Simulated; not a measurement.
# H_i (bond centre, by S) (0) in a 72-atom cell of MgS (F-43m), part 2 of 2

How does the lattice of MgS (F-43m) respond to H_i (bond centre, by S) at charge 0, and which states lie at the filling edge? The model is a cell of 72 host atoms with 1 H put in.

Plane-wave PAW DFT, PBEsol; relaxation and single points of a defect supercell.

So far: The structure; Geometry, PBEsol.

## Step 3: Single point

Level of this step: plane-wave PAW DFT, PBEsol; single point of a neutral defect supercell on the structure relaxed with PBEsol.

This run also reports how far each state near the gap is spread, and the spin density at the nuclei.

q0_M1.point/input.yaml reads:

```yaml
crystal:
  checkpoint: "../q0_M1.relax.run"
  host: checkpoint
basis:
  ecutwfc: 420
  xc_grid: 2
hamiltonian:
  xc: pbesol
kpoints:
  mp_grid: { grid: [1, 1, 1] }
magnetization:
  spin_polarized: true
  initial_magnetization: 1
  spin_locking: { lock_magnetization: hard }
scf:
  occupations: { method: fixed }
  max_iter: 60
output:
  forces: true
  eigenvalues: true
  charged_corrections:
    epsilon: 4.14
    static_epsilon: 6.69
    defect_position: [0.375, 0.541667, 0.53125]
  eigenstates: { localisation: true }
  populations: true
  efg: {}
checkpoint:
  read: "../q0_M1.relax.run"
  write: "../q0_M1.point.run"
  compress: false
  write_wavefunctions: false
  write_every: 100000
```

Started as:

```sh
$ dft run input.yaml --threads 4 --pin off --max-ram 6594MiB --backend cpu --events-out ev --progress --plain --runs-dir out
```

Numbers of over 12 decimals in the logs are rounded to 6 here.

The program printed:

```text
[...]
crystal.checkpoint: the structure is that of <dir>, a `relax` run, at its step 9: its result, under pbesol at a charge of 0 e; 73 atoms read, 0 with a starting moment; crystal.structure_sha256 for this input is
[...]
Crystal: 73 atoms, lattice volume = 1624.580 Å³
Basis set: ecut = 420 eV, 31637 PW (Γ), exchange–correlation on 162×162×216 points (8 copies of the dense FFT grid, shifted against one another)
Bands: 362, of which v1, the nominal top of the filled ones, is band 289 counted from 1 (288 counted from 0)
Symmetry: 1 space group operations
[...]
k-points: 1
[...]
Stability of the state it starts from, as read at its close in the collinear treatment: not read negative (Ritz values of 1 − χ₀K, real part plus size of imaginary part, from 1.1 to 1.3, by its mixing steps under no symmetry); [...]
Starting moments: Σ|m| = 1 μB on 73 of 73 sites; this step starts from the density that it was given
[...]
SCF iter   1: F=—  HF=-100802.733316 eV  |F-HF|=—  |Δ(HF+E_count)|=         —  Δρ=1.34e-7 (↑1.34e-7 ↓1.16e-7)  dr2=1.46e-9  dr2_m=4.40e-11  M=1.000 μB ∫|m|=1.073 μB  β_m=0.30  ethr=1.00e-12  ⟨swp⟩=4.0  Hψ=1774  notcnv=0
[...]
SCF iter   2: F=-100802.733316 eV  HF=-100802.733316 eV  |F-HF|=7.13e-10  |Δ(HF+E_count)|=  4.80e-10  Δρ=1.02e-7 (↑1.02e-7 ↓9.00e-8)  dr2=8.92e-10  dr2_m=2.33e-11  M=1.000 μB ∫|m|=1.073 μB  ethr=1.00e-12  ⟨swp⟩=2.0  Hψ=842  notcnv=0
SCF 1 converged in 2 iterations: F = -100802.733316 eV  dr2 = 8.92e-10
[...]
SCF converged after 2 iterations
[...]
Magnetization: 1.0000 μB (289.0000 up, 288.0000 down)
Absolute magnetization: 1.0732 μB (∫|ρ↑−ρ↓|, with the PAW one-centre terms)
[...]
Per-site moments (μB) at R_I (Å): [(0.000427193, 1.008171), (0.000724723, 1.008377), (0.000507573, 1.008052), [... 70 left out ...]
Free energy (F): -100802.733316 eV
[...]
Internal energy: -100802.733316 eV  (E = F + TS)
E sigma→0 (E₀):  -100802.733316 eV
Fermi energy:    5.969269 (↑ 5.969269, ↓ 3.142950) eV
[...]
--- Forces (eV/Å), atoms counted from 1 ---
  atom   1  Mg    -0.00018102     0.00036899    -0.00079412
  atom   2  S      0.00072130     0.00003887     0.00150592
  [... 19 atoms left out ...]
  atom  22  S      0.00171033     0.00053959     0.00148653
  [... 13 atoms left out ...]
  atom  36  S     -0.00046103    -0.00094440    -0.00001743
  atom  37  Mg     0.00069867    -0.00111616     0.00277864
  atom  38  S      0.00004182     0.00339534     0.00114316
  atom  39  Mg    -0.00381788    -0.00316216     0.00130124
  [... 4 atoms left out ...]
  atom  44  S      0.00030035     0.00077638     0.00051002
  atom  45  Mg    -0.00094829    -0.00006537    -0.00208590
  atom  46  S      0.00074247     0.00136976     0.00019765
  [... 14 atoms left out ...]
  atom  61  Mg    -0.00116561    -0.00167253    -0.00295034
  [... 11 atoms left out ...]
  atom  73  H      0.00510696    -0.00392123     0.00450297
  max |Σ_I F_I| component: 2.20e-5 eV/Å
--- PAW observables at the nuclei: V_zz in 10²¹ V/m², potentials from the cell's mean, atoms counted from 1 ---
  [... 42 lines on atoms farther from the defect left out ...]
  atom  22  S  V_zz =    +1.527594   η = 0.7831   by run symmetry: allowed
            electrostatic potential = -1630.762943 V   contact ρ = 19696.521688 e/Å³   contact ρ_s (e/Å³): all electrons +0.854683, valence +0.844071
  [... 26 lines on atoms farther from the defect left out ...]
  atom  36  S  V_zz =    +0.616126   η = 0.4467   by run symmetry: allowed
[...]
atom  37  Mg V_zz =    -0.750444   η = 0.9710   by run symmetry: allowed
[...]
atom  38  S  V_zz =   +11.058672   η = 0.0625   by run symmetry: allowed
[...]
atom  39  Mg V_zz =    +0.807014   η = 0.6890   by run symmetry: allowed
[...]
atom  44  S  V_zz =    +0.801306   η = 0.3596   by run symmetry: allowed
[...]
atom  45  Mg V_zz =    +1.291969   η = 0.0209   by run symmetry: allowed
[...]
atom  46  S  V_zz =    -1.336437   η = 0.8976   by run symmetry: allowed
[...]
atom  61  Mg V_zz =    +0.766882   η = 0.9411   by run symmetry: allowed
[...]
atom  73  H  V_zz =    +1.016404   η = 0.0008   by run symmetry: allowed
[...]
--- Band table (eV) ---
[...]
--- Löwdin populations: 73 sites ---
  site symbol       q [e]    m [muB]
     0     Mg      8.5917     0.0021
     1      S      7.2881     0.0015
  [... 19 atoms left out ...]
    21      S      7.2878     0.0203
  [... 13 atoms left out ...]
    35      S      7.2861     0.0011
    36     Mg      8.5870     0.0038
    37      S      6.8847     0.2837
    38     Mg      8.5843     0.0018
  [... 4 atoms left out ...]
    43      S      7.2876     0.0217
    44     Mg      8.6695     0.1189
    45      S      7.2886     0.0195
  [... 14 atoms left out ...]
    60     Mg      8.5868     0.0034
  [... 11 atoms left out ...]
    72      H      1.1747     0.2440
  spilling = 0.007755 (of n_electrons = 577.000000)
```

The job ended after 25 s (4 threads of Arm Neoverse V2, shared host; peak memory 3.1 GiB; 96 s of CPU time).

From eigenstates.tsv, first k-point; energies on the run's zero. The participation number counts the atoms that a state is spread over, of 73; bands count from 0.

```
spin  band  energy (eV)  occupation  participation  largest share on  share
down   282        2.965        1.00           35.5               S32   0.06
down   283        2.971        1.00           41.9               S30   0.05
down   284        2.986        1.00           24.3               S54   0.11
down   285        3.136        1.00           44.8               S30   0.03
down   286        3.137        1.00           45.5               S54   0.03
down   287        3.143        1.00           43.0               S48   0.04
down   288        6.387        0.00           54.2               H73   0.06
down   289        6.953        0.00            7.8               H73   0.24
down   290        7.485        0.00           47.1              Mg45   0.06
down   291        7.534        0.00           54.8              Mg37   0.03
down   292        7.553        0.00           57.1              Mg61   0.04
  up   283        2.966        1.00           38.2               S64   0.05
  up   284        2.975        1.00           25.9               S54   0.11
  up   285        3.131        1.00           44.3               S32   0.03
  up   286        3.132        1.00           45.1               S70   0.03
  up   287        3.140        1.00           42.3               S50   0.04
  up   288        5.969        1.00            6.5               H73   0.27
  up   289        6.575        0.00           53.3               S38   0.06
  up   290        7.473        0.00           46.1              Mg45   0.07
  up   291        7.516        0.00           55.0              Mg37   0.03
  up   292        7.535        0.00           57.8              Mg61   0.04
  up   293        7.570        0.00           60.8              Mg67   0.03
```

Under PBEsol at the zone centre alone, the highest filled state is spin up, spread over 6 of 73 atoms, and the lowest empty one, 0.42 eV above it, is spin down, spread over 54 of 73 atoms.

Valence electrons by atom (Löwdin), nearest atoms first, with the excess over far atoms of the same element, which can also hold differences between inequivalent host sites (the log counts sites from 0):

```
atom  distance from the centre (Å)  electrons  excess
 H73                          0.31      1.175       -
Mg45                          1.64      8.670   0.077
 S38                          1.86      6.885  -0.404
 S46                          3.15      7.289   0.000
 S22                          3.15      7.288  -0.001
Mg37                          3.22      8.587  -0.005
Mg61                          3.23      8.587  -0.006
 S44                          3.25      7.288  -0.001
```

The largest moments in the atoms' spheres: H73 0.09, S38 0.07, Mg45 0.03, S44 0.01, S22 0.01, S46 0.01 μB.

Contact couplings A = (2/3) μ0 ge μB gN μN ρs / (2S h), for each element's most abundant magnetic isotope:

```
atom  isotope  distance from the centre (Å)  contact spin density (e/Å³)  A (MHz)
 H73       1H                          0.31                        0.304    201.1
 S38      33S                          1.86                         2.81    143.0
Mg45     25Mg                          1.64                         1.96    -79.6
 S22      33S                          3.15                        0.855     43.5
 S46      33S                          3.15                        0.833     42.4
 S44      33S                          3.25                        0.679     34.6
 S54      33S                          5.12                        0.579     29.5
 S30      33S                          5.12                        0.565     28.7
 S32      33S                          5.20                        0.379     19.3
 S26      33S                          7.11                        0.266     13.5
```

From the caveats of place-levels on the PBEsol run of this state at the zone centre alone, each cut to its opening words:

- charge 0 (1 μB): its only k-point is the zone centre, where a defect's energies can be off by tenths of an eV or more
- charge 0 (1 μB): its displacements don't fall off away from the defect: farther atoms stand 0.025 Å off the host's places

## Step 4: Results

```yaml
charge: 0
total_moment: 1.00 μB, locked in the input
energy_gained_in_the_first_finished_relaxation_of_this_state_as_set_up: 4.28 eV, from the start as set up
largest_displacement_from_the_places_given_at_the_start: 0.63 Å
neighbours_of_h73: S 1.55, Mg 1.96, Mg 3.01, Mg 3.04, Mg 3.09, S 3.35, S 3.37 Å
highest_filled_state_at_the_first_k_point: spin up, spread over 6 of 73 atoms
lowest_empty_state_at_the_first_k_point: 0.42 eV above it, spin down, spread over 54 of 73 atoms
largest_contact_hyperfine_coupling: 201 MHz (1H, H73)
```

**Reading.** At charge 0 the cell relaxes by 4.28 eV from its start (a figure that depends in part on that start) in its first finished relaxation; after the last one (PBEsol) atoms stand up to 0.63 Å from the places given at the start; at the first k-point the highest filled state is spread over 6 of 73 atoms and the lowest empty one lies 0.42 eV above it. place-levels (PBEsol) holds charge 0 at 1 μB, and puts (+1/0) at 2.90 eV (no change of the lowest state) and (0/−1) at 0.71 eV (no change of the lowest state) above the valence top, with a gap of 3.31 eV. The energy fell by 4.281 eV from the randomly displaced start; against the sites as typed, S38 ends farthest off, by 0.63 Å, once the mean shift is taken out. Keep in mind: sampling at the zone centre alone can move energies of charged and open-shell states by tenths of an eV or more in cells of this size; PBEsol makes the gap too small and tends to spread out bound carriers.

[Logs are printed without paths, hosts, clocks, repeated set-up lines and the standing remarks that a program may print on its own settings, such as how far it seeks lower states.]

[Hosts, paths, dates, database ids (printed as entryN), source tags and the programs' standing remarks are cut or masked in the printed files.]

[A defect's name tells the site on which it was built; relaxed atoms can leave that site.]

[For some hosts the program warned that the k-mesh of the response run may be too coarse for force constants and the static dielectric constant; such warnings are not shown here.]
